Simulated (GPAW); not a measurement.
# Quasiparticle renormalisation factor of KZnF₃ near the gap from a single-pole screening model

An electron or hole added to a solid polarises its surroundings, and only a fraction $Z$ of its spectral weight stays in the quasiparticle peak. That fraction scales the main line in photoemission and enters the linearised $GW$ correction to a band energy. For the cubic perovskite KZnF₃, a host crystal for luminescent ions, how large is $Z$ near the gap if only the valence density and $\varepsilon_\infty$ are known?

The cell is a measured one, and the starting structure came from the Crystallography Open Database. The dielectric constant is computed.

| quantity | symbol | value | unit | origin |
| --- | --- | --- | --- | --- |
| volume of the cell | $V$ | 66.43 | Å³ | from the cell |
| valence electrons in the cell: 1 K × 1 + 1 Zn × 2 + 3 F × 7 (filled d shells not counted) | $N$ | 24 | – | counted from the periodic table |
| origin of the cell | $\text{cell}$ | measured (diffraction) | – | structure |
| k-point mesh of the calculation | $\mathbf{k}$ | 4×4×4 | – | setting of the run |
| electronic dielectric constant with local fields from a separate response run (8×8×8 mesh), mean | $\varepsilon_\infty$ | 2.226 | – | computed [1] |
| Kohn-Sham gap on the mesh | $E_g$ | 3.811 | eV | computed [2] |
| frequency treatment of the reference | $\omega$ | full frequency, Hilbert transform | – | setting of the run |

[1] Computed: GPAW 26.7.0, DFT, PBE, plane-wave PAW (GPAW data sets), scalar-relativistic, linear-response TDDFT, optical limit.

[2] Computed: GPAW 26.7.0, G0W0 on PBE, plane waves, PAW.

Constants: $\hbar^2/2m_0$ = 3.81 eV Å²; $e^2/4\pi\varepsilon_0$ = 14.4 eV Å; $a_B$ = 0.52918 Å.

## A student's solution (contains a mistake)

The valence density is

$$n=\frac{N}{V}=\frac{24}{66.43\ \text{Å}^3}=0.3613\ \text{Å}^{-3}.$$

The free-electron plasma energy follows from

$$\hbar\omega_p=\sqrt{8\pi n\,\frac{e^2}{4\pi\varepsilon_0}\,\frac{\hbar^2}{2m_0}}=\sqrt{9.080\times14.4\times3.81}\ \text{eV}=22.32\ \text{eV},$$

and the Thomas-Fermi wavenumber from

$$q_{TF}=\sqrt{\frac{4(3\pi^2n)^{1/3}}{\pi a_B}}=\sqrt{\frac{4\times10.70^{1/3}}{1.662}}\ \text{Å}^{-1}=2.303\ \text{Å}^{-1}.$$

For the static screening I take

$$\varepsilon(q)=1+\left[\frac{1}{\varepsilon_\infty-1}+\frac{q^2}{q_{TF}^2}+\left(\frac{R_q}{\hbar\omega_p}\right)^2\right]^{-1},\qquad R_q=\frac{\hbar^2q^2}{2m_0}.$$

The screened interaction has one pole, at $\tilde\omega_q=\omega_p/\sqrt{1-1/\varepsilon(q)}$. Its weight is $\omega_p^2/\tilde\omega_q=(1-1/\varepsilon)\tilde\omega_q$. Differentiating the self-energy and integrating over $q$ gives

$$-\Sigma'=\frac{4}{\pi}\frac{e^2}{4\pi\varepsilon_0}\int_0^\infty f(q)\,dq,\qquad f(q)=\frac{(1-1/\varepsilon)\,\hbar\tilde\omega_q}{2(\hbar\tilde\omega_q+R_q)^2}.$$

I evaluate $f$ at the centres of intervals of 0.5 Å⁻¹.

model screening and integrand at the centres of intervals of 0.5 1/Å (from the model's formulas):

| q (1/Å) | 1/ε | ħω̃ (eV) | recoil (eV) | integrand (1/eV) |
| --- | --- | --- | --- | --- |
| 0.25 | 0.453 | 30.2 | 0.238 | 0.00892 |
| 0.75 | 0.482 | 31.0 | 2.14 | 0.00731 |
| 1.25 | 0.542 | 33.0 | 5.95 | 0.00498 |
| 1.75 | 0.625 | 36.4 | 11.7 | 0.00295 |
| 2.25 | 0.716 | 41.9 | 19.3 | 0.00159 |
| 2.75 | 0.796 | 49.4 | 28.8 | 8.24×10⁻⁴ |
| 3.25 | 0.858 | 59.2 | 40.2 | 4.25×10⁻⁴ |
| 3.75 | 0.902 | 71.3 | 53.6 | 2.24×10⁻⁴ |
| 4.25 | 0.932 | 85.6 | 68.8 | 1.22×10⁻⁴ |

The last column adds up to $\sum f=0.0273\ \text{eV}^{-1}$, so

$$-\Sigma'=\frac{4\times14.4}{\pi}\times0.0273\times0.5=0.250,\qquad Z=\frac{1}{1+0.250}=0.800.$$

## Tutor's comment: two poles share the weight

All numbers up to and including $\sum f$ are right. The mistake is the weight of the pole, which enters the prefactor of the last step. The function $\omega_p^2/(\omega^2-\tilde\omega^2)$ has two poles:

$$\frac{\omega_p^2}{\omega^2-\tilde\omega^2}=\frac{\omega_p^2}{2\tilde\omega}\left[\frac{1}{\omega-\tilde\omega}-\frac{1}{\omega+\tilde\omega}\right].$$

Each intermediate state picks up only one of them, with weight $\omega_p^2/2\tilde\omega$. The solution has lost this factor ½.

A check of units cannot reveal it, but the static limit does. If $\hbar\tilde\omega_q$ is large against all other energies, the correct weight gives every empty intermediate state the term $-\tfrac12v(q)(1-1/\varepsilon)$. This is the Coulomb hole, and its ½ is that of a charge in the polarisation it has itself induced. A filled state gives the same term plus $v(q)(1-1/\varepsilon)$, the screening of its exchange. The student's weight gives twice the Coulomb hole.

## From the screened interaction to the slope

The starting point is the $GW$ self-energy with a single pole at each wavenumber,

$$\varepsilon^{-1}(q,\omega)-1=\frac{\omega_p^2}{\omega^2-\tilde\omega_q^2}.$$

The numerator is fixed by the high-frequency limit. Setting $\omega=0$ then fixes $\tilde\omega_q$ as the student has it. With $v(q)=e^2/\varepsilon_0q^2$, an intermediate state of energy $\epsilon'$ contributes to the correlation part

$$\frac{v(q)\,(1-1/\varepsilon)\,\hbar\tilde\omega_q/2}{\omega-\epsilon'\pm\hbar\tilde\omega_q},$$

where $\omega$ is now an energy, the plus sign holds for filled states and the minus sign for empty ones. The derivative is negative for both, so their slopes add.

Two approximations remain. The energy distance $|\epsilon'-\epsilon|$ is replaced by the free recoil $R_q$, and the sum over intermediate states is then done by closure. Integration over the directions of $\mathbf q$ leaves

$$-\Sigma'=\frac{2}{\pi}\frac{e^2}{4\pi\varepsilon_0}\int_0^\infty\frac{(1-1/\varepsilon)\,\hbar\tilde\omega_q}{2(\hbar\tilde\omega_q+R_q)^2}\,dq.$$

Expanding $\omega-\epsilon-\Sigma(\omega)$ about the quasiparticle energy gives the weight of the peak, $Z=1/(1-\Sigma')$.

## The corrected numbers

With the same sum and the same interval,

$$-\Sigma'=\frac{2\times14.4}{\pi}\times0.0273\times0.5=0.125,$$

$$Z=\frac{1}{1+0.125}=0.889.$$

The model also says where the missing weight should appear. In the long-wave limit the plasmon satellite lies below a valence peak by

$$\hbar\tilde\omega_0=\frac{\hbar\omega_p}{\sqrt{1-1/\varepsilon_\infty}}=\frac{22.32\ \text{eV}}{\sqrt{1-1/2.226}}=30.1\ \text{eV}.$$

| step | symbol | value | unit |
| --- | --- | --- | --- |
| valence-electron density | $n$ | 0.3613 | 1/Å³ |
| free-electron plasma energy | $\hbar\omega_p$ | 22.32 | eV |
| Thomas-Fermi wavenumber | $q_{TF}$ | 2.303 | 1/Å |
| sum of the integrand | $\sum f$ | 0.0273 | 1/eV |
| minus the slope | $-\Sigma'$ | 0.125 | – |
| renormalisation factor | $Z$ | 0.889 | – |
| energy of the plasmon satellite below a valence peak, long-wave limit | $\hbar\tilde\omega_0$ | 30.1 | eV |

## Against a full-frequency G₀W₀ calculation

The reference is itself a calculation: G₀W₀ on PBE with the full frequency dependence of the screening.

| quantity | by hand | reference | unit | hand value less reference |
| --- | --- | --- | --- | --- |
| Z, against G₀W₀ at the valence-band top | 0.889 | 0.803 (a) | – | +0.0860 (+10.7 %) |
| Z, against the conduction-band bottom | 0.889 | 0.871 (a) | – | +0.018 (+2.1 %) |
| slope, against the mean of the two edges | 0.125 | 0.196 (a) | – | −0.0710 (−36 %) |

(a) Full calculation, as in [2].

The faulty value of 0.800 all but coincides with the reference of 0.803 at the valence top. The lost factor happens to make up for what the model lacks, so the agreement is no support for the student's formula.

The corrected $Z$ is too high at both edges. The slope, which for the reference is $1/Z-1$ averaged over the two edges, is the sharper test, because the 1 in the denominator of $Z$ dilutes its error, and the slope is too small by 36 %.

The single pole can account for the sign. Suppose that several poles $\omega_i$ carry shares $g_i$ of the static screening, with $\sum g_i=1$. The high-frequency limit requires $\sum g_i\omega_i^2=\tilde\omega^2$. Where recoil is negligible, the slope is proportional to $\sum g_i/\omega_i$, which is never smaller than $1/\tilde\omega$. At long wavelengths one pole therefore gives the smallest slope compatible with the given density and $\varepsilon_\infty$.

The size is plausible too. If this were the whole cause, the mean inverse excitation energy would have to correspond to roughly 20 eV instead of 30 eV. The reference contains interband transitions starting near its Kohn-Sham gap of 3.811 eV, so such a shift is reasonable, though this attribution of the full miss is a conjecture.

The difference between the edges, roughly 0.07 in $Z$, is beyond this homogeneous model. The valence top consists of compact states, F 2p with an admixture of Zn 3d, while the conduction bottom is more spread out. It can be argued that the compact states feel the local polarisation more strongly. The closer result at the conduction edge fits this argument, since a spread-out state comes nearer to the homogeneous medium of the model, but it does not prove it.

The reference has a bias of its own. PBE gaps of fluorides are much too small, which places the excitations in the screening too low and tends to make the reference $Z$ too small.

## Which input limits the estimate

For $q\to0$ the integrand becomes

$$f(0)=\frac{(1-1/\varepsilon_\infty)^{3/2}}{2\hbar\omega_p}\propto n^{-1/2}\quad\text{at fixed }\varepsilon_\infty.$$

The most doubtful input is the number of electrons counted in $n$. Including the ten Zn 3d electrons would raise $n$ by about 40 % and lower $f(0)$ by about a sixth, partly offset by stronger screening at large $q$. $Z$ would rise by less than 0.02, away from the reference. An error of 5 % in $\varepsilon_\infty$, a usual size for PBE, changes $f(0)$ by about 6 % and $Z$ by less than 0.01.

Neither input explains the miss at the valence top; the single pole and the homogeneous medium are the more likely limits. For KZnF₃ the estimate is $Z\approx0.89$, best read as an upper estimate: it shows that most of the weight stays in the quasiparticle peak, but it cannot tell the two band edges apart.

Wall times in the study that this comes from, which may hold more runs than are used here (GPAW, PBE, KZnF3, 5 atoms), on shared hosts:

| run | k-mesh | cutoff | bands | screening cutoff | frequencies | local-field cutoff | hardware | wall time |
| --- | --- | --- | --- | --- | --- | --- | --- | --- |
| SCF | 6×6×6 | 600 eV | – | – | – | – | 4 MPI ranks of Arm Neoverse N1 | 19 s |
| states at fixed density | 4×4×4 | 600 eV | 315 | – | – | – | 4 MPI ranks of Arm Neoverse N1 | 70 s |
| G0W0 | 4×4×4 | 600 eV | 141 | 96 eV | full frequency | – | 4 MPI ranks of Arm Neoverse N1 | 2.8 min |
| SCF | 6×6×6 | 500 eV | – | – | – | – | 1 thread of Arm Neoverse V2 | 16 s |
| states at fixed density | 8×8×8 | 500 eV | – | – | – | – | 1 thread of Arm Neoverse V2 | 65 s |
| dielectric function | 8×8×8 | 500 eV | – | – | – | 60 eV | 1 thread of Arm Neoverse V2 | 11 s |

Each time is that of one step. Some steps read the files of earlier runs, which need not all be listed here.
